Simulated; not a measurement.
System: EuCo2P2, space group I4/mmm.

```xyz
5
Lattice="-1.8908 1.8908 5.4350 1.8908 -1.8908 5.4350 1.8908 1.8908 -5.4350" Properties=species:S:1:pos:R:3 pbc="T T T"
Eu    0.0000    0.0000    0.0000
Co    0.0000    1.8908    2.7175
Co    1.8908    0.0000    2.7175
P     0.0000    0.0000    7.0426
P     0.0000    0.0000    3.8273
```

Computed with an electronic-structure code: LDA with U = 3.6 eV on Eu f; plane-wave spin-polarised DFT, collinear, default PAW files, self-consistent single point. Settings: cutoff 420 eV, 14×14×14 k-mesh, Fermi-Dirac occupations, smearing width 0.15 eV, initial order ferro +++, supercell matrix ([1, 0, 0], [0, 1, 0], [0, 0, 1]), start orbitals atoms, PAW set soft 2, starting moments 7 2 2 0 0 μB. The run is spin-polarised. Functional: LDA with U = 3.6 eV on Eu f. The cell is a computed entry of a database, at its computed volume; whether it is the phase that this substance takes at low temperature was not checked, so the results belong to this structure alone. The 4f shell is half filled, so it carries no orbital moment to first order.

Predict the site moment.

By Hund's rule a half-filled 4f shell holds seven parallel spins, so Eu carries about 7 μB. The site moments add up to 6.98 μB, near the cell's 7.20 μB; the rest lies between the atoms. Symmetry leaves 3 kinds of site among the 5 atoms, and equivalent atoms carry values of equal size. Of the site moment by atom, the largest in size is 6.81 μB, on Eu1.

Site moment by atom:

```
atom  site moment (μB)
 Eu1              6.81
 Co2              0.10
 Co3              0.10
  P4             -0.02
  P5             -0.02
```

The run (SCF, LDA+U, spin-polarised, EuCo2P2, 5 atoms, k-mesh 14×14×14, cutoff 420 eV) took 77 s on 4 threads of Arm Neoverse V2, shared host.

[Logs and program files are shortened in this print: banners, set-up blocks, solver, clock and traceback lines can be left out without a mark of their own.]

[Logs are printed without paths, hosts, clocks, repeated set-up lines and the standing remarks that a program may print on its own settings, such as how far it seeks lower states.]

[Hosts, paths, dates, database ids (printed as entryN), source tags and the programs' standing remarks are cut or masked in the printed files.]

[Where a cell is said to come from a database of computed structures, the database is the Materials Project.]
